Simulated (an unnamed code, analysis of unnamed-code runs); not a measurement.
# TiAl2O5 (Cmcm):V_O (site 2), thermodynamic levels from a 128-atom cell

Aim: at which Fermi levels does V_O (site 2) in TiAl2O5 (Cmcm) change its charge? The model is a cell of 128 host atoms with 1 O taken out.

Method: place-levels on PBEsol runs: charge-transition levels and formation energies with image-charge correction and potential alignment at the atomic sites, in the unnamed code.

## (1) The starting structure

The cell holds 127 atoms: 16 Ti, 32 Al and 79 O. Cell: a = 14.415 Å, b = 10.030 Å, c = 9.641 Å, α = 90.0°, β = 90.0°, γ = 111.1°. It derives from TiAl2O5 (space group Cmcm). Nearest the centre at fractional (0.547, 0.688, 0.433): Al54 at 1.86 Å, Al86 at 1.86 Å, Al85 at 2.00 Å, Ti81 at 2.13 Å, O57 at 2.50 Å, O89 at 2.50 Å, O94 at 2.55 Å, O61 at 2.56 Å.

The host's dielectric constants go in as inputs: (4.04, 4.01, 4.42) for the electrons alone, (10.47, 9.50, 23.16) with the ions, from a response run on this crystal (DFPT, PBEsol) at that run's own cell.

The cell's shortest repeat is 9.6 Å.

## (2) Charge states

Levels follow from differences of total energies between charge states, each relaxed by itself.

Each atom starts 0.03 Å or so off its site in a random direction. Forces are taken at the zone centre alone. The cell holds 1 electron fewer than the neutral one, with a uniform background that keeps it neutral on the whole. The electron count is odd, so at least one spin is unpaired; this run locks the moment at 1 μB.

The sampling was tested on the host first: at the k-points planned (1x1x1 Gamma-centred) its energy lies 0.001 eV an atom from the dense-mesh value, under the bound of 0.02 eV set for this test; that bounds the host's error, not the defect's.

One of the inputs; charge, spin and start change from state to state.

qp1_M1.relax_smeared/input.yaml reads:

```yaml
crystal:
  lattice:
    - [-3.60384442, 0.0, 0.0]
    - [1.80192221, -4.68023233, 0.0]
    - [0.0, 0.0, 9.64149422]
  atoms:
    - { symbol: Ti, position: [0.31511455, 0.6302291, 0.25] }
    - { symbol: Ti, position: [0.68488545, 0.3697709, 0.75] }
    - { symbol: Al, position: [0.3592375, 0.71847499, 0.94385021] }
    - { symbol: Al, position: [0.6407625, 0.28152501, 0.05614979] }
    - { symbol: Al, position: [0.3592375, 0.71847499, 0.55614979] }
    - { symbol: Al, position: [0.6407625, 0.28152501, 0.44385021] }
    - { symbol: O, position: [0.18764941, 0.37529883, 0.06674334] }
    - { symbol: O, position: [0.81235059, 0.62470117, 0.93325666] }
    - { symbol: O, position: [0.81235059, 0.62470117, 0.56674334] }
    - { symbol: O, position: [0.18764941, 0.37529883, 0.43325666] }
    - { symbol: O, position: [0.4553213, 0.91064261, 0.11760341] }
    - { symbol: O, position: [0.5446787, 0.08935739, 0.88239659] }
    - { symbol: O, position: [0.7357844, 0.47156881, 0.25] }
    - { symbol: O, position: [0.2642156, 0.52843119, 0.75] }
    - { symbol: O, position: [0.4553213, 0.91064261, 0.38239659] }
    - { symbol: O, position: [0.5446787, 0.08935739, 0.61760341] }
  supercell: [4, 2, 1]
  defects: [{ vacancy: 89 }]
total_charge: 1
basis:
  ecutwfc: 420
  xc_grid: 2
hamiltonian:
  xc: pbesol
kpoints:
  mp_grid: { grid: [1, 1, 1] }
magnetization:
  spin_polarized: true
  initial_magnetization: 1
  spin_locking: { lock_magnetization: hard }
scf:
  occupations: { method: fermi_dirac, width: 0.01 }
  max_iter: 100
output:
  forces: true
  charged_corrections: { epsilon: [4.04, 4.01, 4.42], static_epsilon: [10.47, 9.5, 23.16] }
relax:
  f_tol: 0.01
  max_steps: 80
  random_displacement: { amplitude: 0.03, seed: 7 }
checkpoint:
  write: "../qp1_M1.relax_smeared.run"
  compress: false
  write_wavefunctions: true
  write_every: 100000
```

Started as:

```sh
$ dft run input.yaml --threads 4 --pin off --max-ram 7536MiB --backend cpu --events-out ev --progress --plain --runs-dir out
```

The run of this state that the levels use, under PBEsol:

qp1_M1.point/input.yaml reads:

```yaml
crystal:
  checkpoint: "../qp1_M1.relax_smeared.run"
  host: checkpoint
total_charge: 1
basis:
  ecutwfc: 420
  xc_grid: 2
hamiltonian:
  xc: pbesol
kpoints:
  mp_grid: { grid: [1, 1, 1] }
magnetization:
  spin_polarized: true
  initial_magnetization: 1
  spin_locking: { lock_magnetization: hard }
scf:
  occupations: { method: fermi_dirac, width: 0.01 }
  max_iter: 100
output:
  forces: true
  eigenvalues: true
  charged_corrections:
    epsilon: [4.04, 4.01, 4.42]
    static_epsilon: [10.47, 9.5, 23.16]
    defect_position: [0.546912, 0.687649, 0.433257]
  eigenstates: { localisation: true }
  populations: true
  efg: {}
  band_densities: [{ bands: [v1, v1] }, { bands: [c1, c1] }]
  write_density: true
  write_potential: true
  volumetric_format: npy
checkpoint:
  read: "../qp1_M1.relax_smeared.run"
  write: "../qp1_M1.point.run"
  compress: false
  write_wavefunctions: false
  write_every: 100000
```

Relaxations under PBEsol at the zone centre alone; times on 4 threads of Intel Xeon Platinum 8259CL at 2.50GHz (Skylake/Cascade Lake), shared host:

```csv
charge,moment (μB),occupations,outcome,steps,largest displacement against the far atoms (Å),time
+1,1,fermi-dirac,converged,6,0.16,4.6 min
0,0,fermi-dirac,converged,7,0.08,2.7 min
0,2,fermi-dirac,converged,6,0.16,5.3 min
```

Single points under PBEsol at the zone centre alone; times on 4 threads of Intel Xeon Platinum 8259CL at 2.50GHz (Skylake/Cascade Lake), shared host:

```
charge  moment (μB)  occupations    outcome  time
    +1            1  fermi-dirac  converged  44 s
     0            0  fermi-dirac  converged  15 s
     0            2  fermi-dirac  converged  46 s
```

Distances (Å) from the ideal centre to the nearest atoms after relaxation with PBEsol:

| charge | moment (μB) | 1. | 2. | 3. | 4. | 5. | 6. |
| --- | --- | --- | --- | --- | --- | --- | --- |
| 0 | 0 | Al 1.82 | Al 1.83 | Al 2.07 | Ti 2.12 | O 2.45 | O 2.46 |
| 0 | 2 | Al 1.98 | Al 1.98 | Al 2.16 | Ti 2.18 | O 2.35 | O 2.37 |
| +1 | 1 | Al 1.98 | Al 1.98 | Al 2.16 | Ti 2.18 | O 2.35 | O 2.36 |

## (3) Placing the levels, PBEsol

A charged cell interacts with its images and the background, and its potential has another zero than the host's. place-levels removes the first by a point-charge model, screened by the static dielectric constant since the ions have relaxed around the charge, and the second by comparing potentials at atoms far from the defect.

The host is a run of the defect-free crystal in the same cutoffs, grids and k-points, so that basis and sampling errors cancel in part in the differences. The host is run in a cell of 16 atoms on a matching mesh. Its band edges are searched through the zone by a band path, so the gap is smaller than, or equal to, that on the mesh. Chemical potentials are energies per atom of O (O2 molecule), run with the same functional and cutoff.

levels.point.yaml reads:

```yaml
host:
  run: host.point.run
states: [qp1_M1.point.run, q0.point.run, q0_M2.point.run]
geometry_from:
  qp1_M1.point.run: qp1_M1.relax_smeared.run
  q0.point.run: q0.relax_smeared.run
  q0_M2.point.run: q0_M2.relax_smeared.run
  host.point.run: host.relax.run
chemical_potentials:
  O:
    energy: -558.282649
    dataset: "<sha256 of the dataset>"
epsilon: [4.04, 4.01, 4.42]
static_epsilon: [10.47, 9.5, 23.16]
vertical:
  - { from: qp1_M1.point.run, to: qp1_M1.point_neutral.run }
```

Started as:

```sh
$ dft place-levels levels.point.yaml -- --threads 4 --pin off --max-ram 7536MiB
```

Numbers of over 12 decimals in the logs are rounded to 6 here.

The program printed:

```text
[... repeated set-up lines and file paths are left out, and long positions are rounded to six places ...]
(+1/0) 2.752 eV above the valence edge, 0.272 eV under the conduction edge
formation energy of charge +1: +3.560 eV with the Fermi level at the valence edge
formation energy of charge 0: +6.312 eV with the Fermi level at the valence edge
vertical +1 to 0: no energy, since no alignment is typed
  the change from vertical[0].from (qp1_M1.point.run) to vertical[0].to (qp1_M1.point_neutral.run): by its spins about the atoms it stands at 0.566 0.760 0.346, with an rms radius of about 3.4 Å (2.1 1.7 2.0 Å across the planes of the cell's vectors); [...]
  edges by pbesol, gap 3.025 eV; the host is sampled to repeats of 9.64 Å
  the defect's cells are sampled to repeats of 9.64 Å, like sampling
  charge +1: -100870.6376 eV with its correction of +0.060 eV, at epsilon [10.47, 9.5, 23.16], aligned at sites: -0.0599 eV, mean over 87 atomic sites at or beyond 4.82 Å from the host's site at [0.5469, 0.6877, 0.4333] by the defect at [0.5469, 0.6876, [...]
  charge 0: +0.000 eV for its dipole among its images, +0.027 omitted
  charge 0: states[2] (q0_M2.point.run) stands 0.176 eV higher, with a moment of 2.00 μB against 0.00
  of states[0] (qp1_M1.point.run): it parts from the run at its places by a charge that spreads by about 2 Å along one vector (1.7 Å or more is wide), by the spins about the atoms, where the cell does not tell a trapped carrier from a band state. [...]
  of states[1] (q0.point.run): its only k-point is the zone centre, where a defect's energies can be off by tenths of an eV or more: see "From the zone centre to a mesh" in the quickstart
  of states[2] (q0_M2.point.run): its only k-point is the zone centre, where a defect's energies can be off by tenths of an eV or more: see "From the zone centre to a mesh" in the quickstart; stability_check_not_made
  of vertical[0].from (qp1_M1.point.run): its only k-point is the zone centre, where a defect's energies can be off by tenths of an eV or more: see "From the zone centre to a mesh" in the quickstart; stability_check_not_made; [...]
  vertical[0].to (qp1_M1.point_neutral.run): levels filled in part (TS 0.016 eV): its energy is of no whole electron's
  of vertical[0].to (qp1_M1.point_neutral.run): its only k-point is the zone centre, where a defect's energies can be off by tenths of an eV or more: see "From the zone centre to a mesh" in the quickstart
```

Wall time 0.61 s (4 threads of Intel Xeon Platinum 8259CL at 2.50GHz (Skylake/Cascade Lake), shared host).

Levels between the charges placed, in eV above the valence top:

```csv
,gap (eV),(+1/0)
PBEsol,3.02,2.75
```

Corrections by state:

| charge | moment (μB) | image terms and alignment (eV) | band filling (eV) | ε used | over the lowest of its charge, as the program ranks them, band filling apart (eV) |
| --- | --- | --- | --- | --- | --- |
| +1 | 1.0 | 0.060 | - | principal values (9.50, 10.47, 23.16) | 0.000 |
| 0 | 0.0 | 0.000 | - | - | 0.000 |
| 0 | 2.0 | 0.000 | - | - | 0.176 |

The charged structures listed were also run neutral, and place-levels reads from each pair, by the potential or the spins, how wide the charge is by which they differ; that can be the carrier of either run.

| charge | rms radius (Å) | spread where it is widest against the cell (Å) | wide from (Å) | reading |
| --- | --- | --- | --- | --- |
| +1 | 3.4 | 2.01 | 1.67 | wide |

The neutral runs of these pairs need not share the spin of the lowest neutral state, and very wide values only mean spread over the cell.

From the program's caveats on the states, each cut to its opening words:

- charge +1 (1 μB): it parts from the run at its places by a charge that spreads by about 2 Å along one vector (1.7 Å or more is wide), by the spins about the atoms, where the [...]
- charge +1 (1 μB), 0, 0 (2 μB): its only k-point is the zone centre, where a defect's energies can be off by tenths of an eV or more
- charge +1 (1 μB), 0 (2 μB): flagged: stability check not made

Chemical potentials of the elements' reference phases, run alike. Formation energy by charge state (elemental references; gap 3.02 eV):

```
charge  at valence top (eV)  at conduction bottom (eV)  correction included (eV)
    +1                 3.56                       6.58                      0.06
     0                 6.31                       6.31                      0.00
```

Fermi level (eV), lowest formation energy (eV) and a bar from the least value:
```
     0.00       3.56 
     0.27       3.83 ###
     0.55       4.11 ######
     0.82       4.38 #########
     1.10       4.66 ############
     1.37       4.93 ###############
     1.65       5.21 ##################
     1.93       5.49 #####################
     2.20       5.76 ########################
     2.48       6.04 ###########################
     2.75       6.31 ##############################
     3.02       6.31 ##############################
```

## (4) Results

| Quantity | Value |
| --- | --- |
| gap of the host | 3.02 eV (PBEsol) |
| level (plus 1/0) | 2.75 eV above the valence top |
| lowest of the charges placed, just above the valence top (0.02 eV) | +1 |
| lowest of the charges placed, just below the conduction bottom (0.02 eV) | 0 |
| lowest formation energy at mid-gap of the charges run, elemental references | 5.07 eV |

Of the charges placed (0 and +1), the lowest changes at 2.75 eV (+1/0) above the valence top, in a gap of 3.02 eV. Charges above +1 and below 0 were not placed, so these runs say nothing of levels that involve them. States placed: +1 at 1 μB; 0 at 0 μB and 2 μB. Other spin states or structures, where not listed, weren't placed. Limits: sampling at the zone centre alone can move energies of charged and open-shell states by tenths of an eV or more in cells of this size; PBEsol makes the gap too small and tends to spread out bound carriers; where a gas molecule sets a chemical potential or the host's formation energy, its binding is uncorrected.

[Logs are printed without paths, hosts, clocks, repeated set-up lines and the standing remarks that a program may print on its own settings, such as how far it seeks lower states.]

[Hosts, paths, dates, database ids (printed as entryN), source tags and the programs' standing remarks are cut or masked in the printed files.]

[Where a table of states has a column of steps, it counts the stored structures, which are thinned; the runs took as many ionic steps or more.]

[A defect's name tells the site on which it was built; relaxed atoms can leave that site.]

[For some hosts the program warned that the k-mesh of the response run may be too coarse for force constants and the static dielectric constant; such warnings are not shown here.]
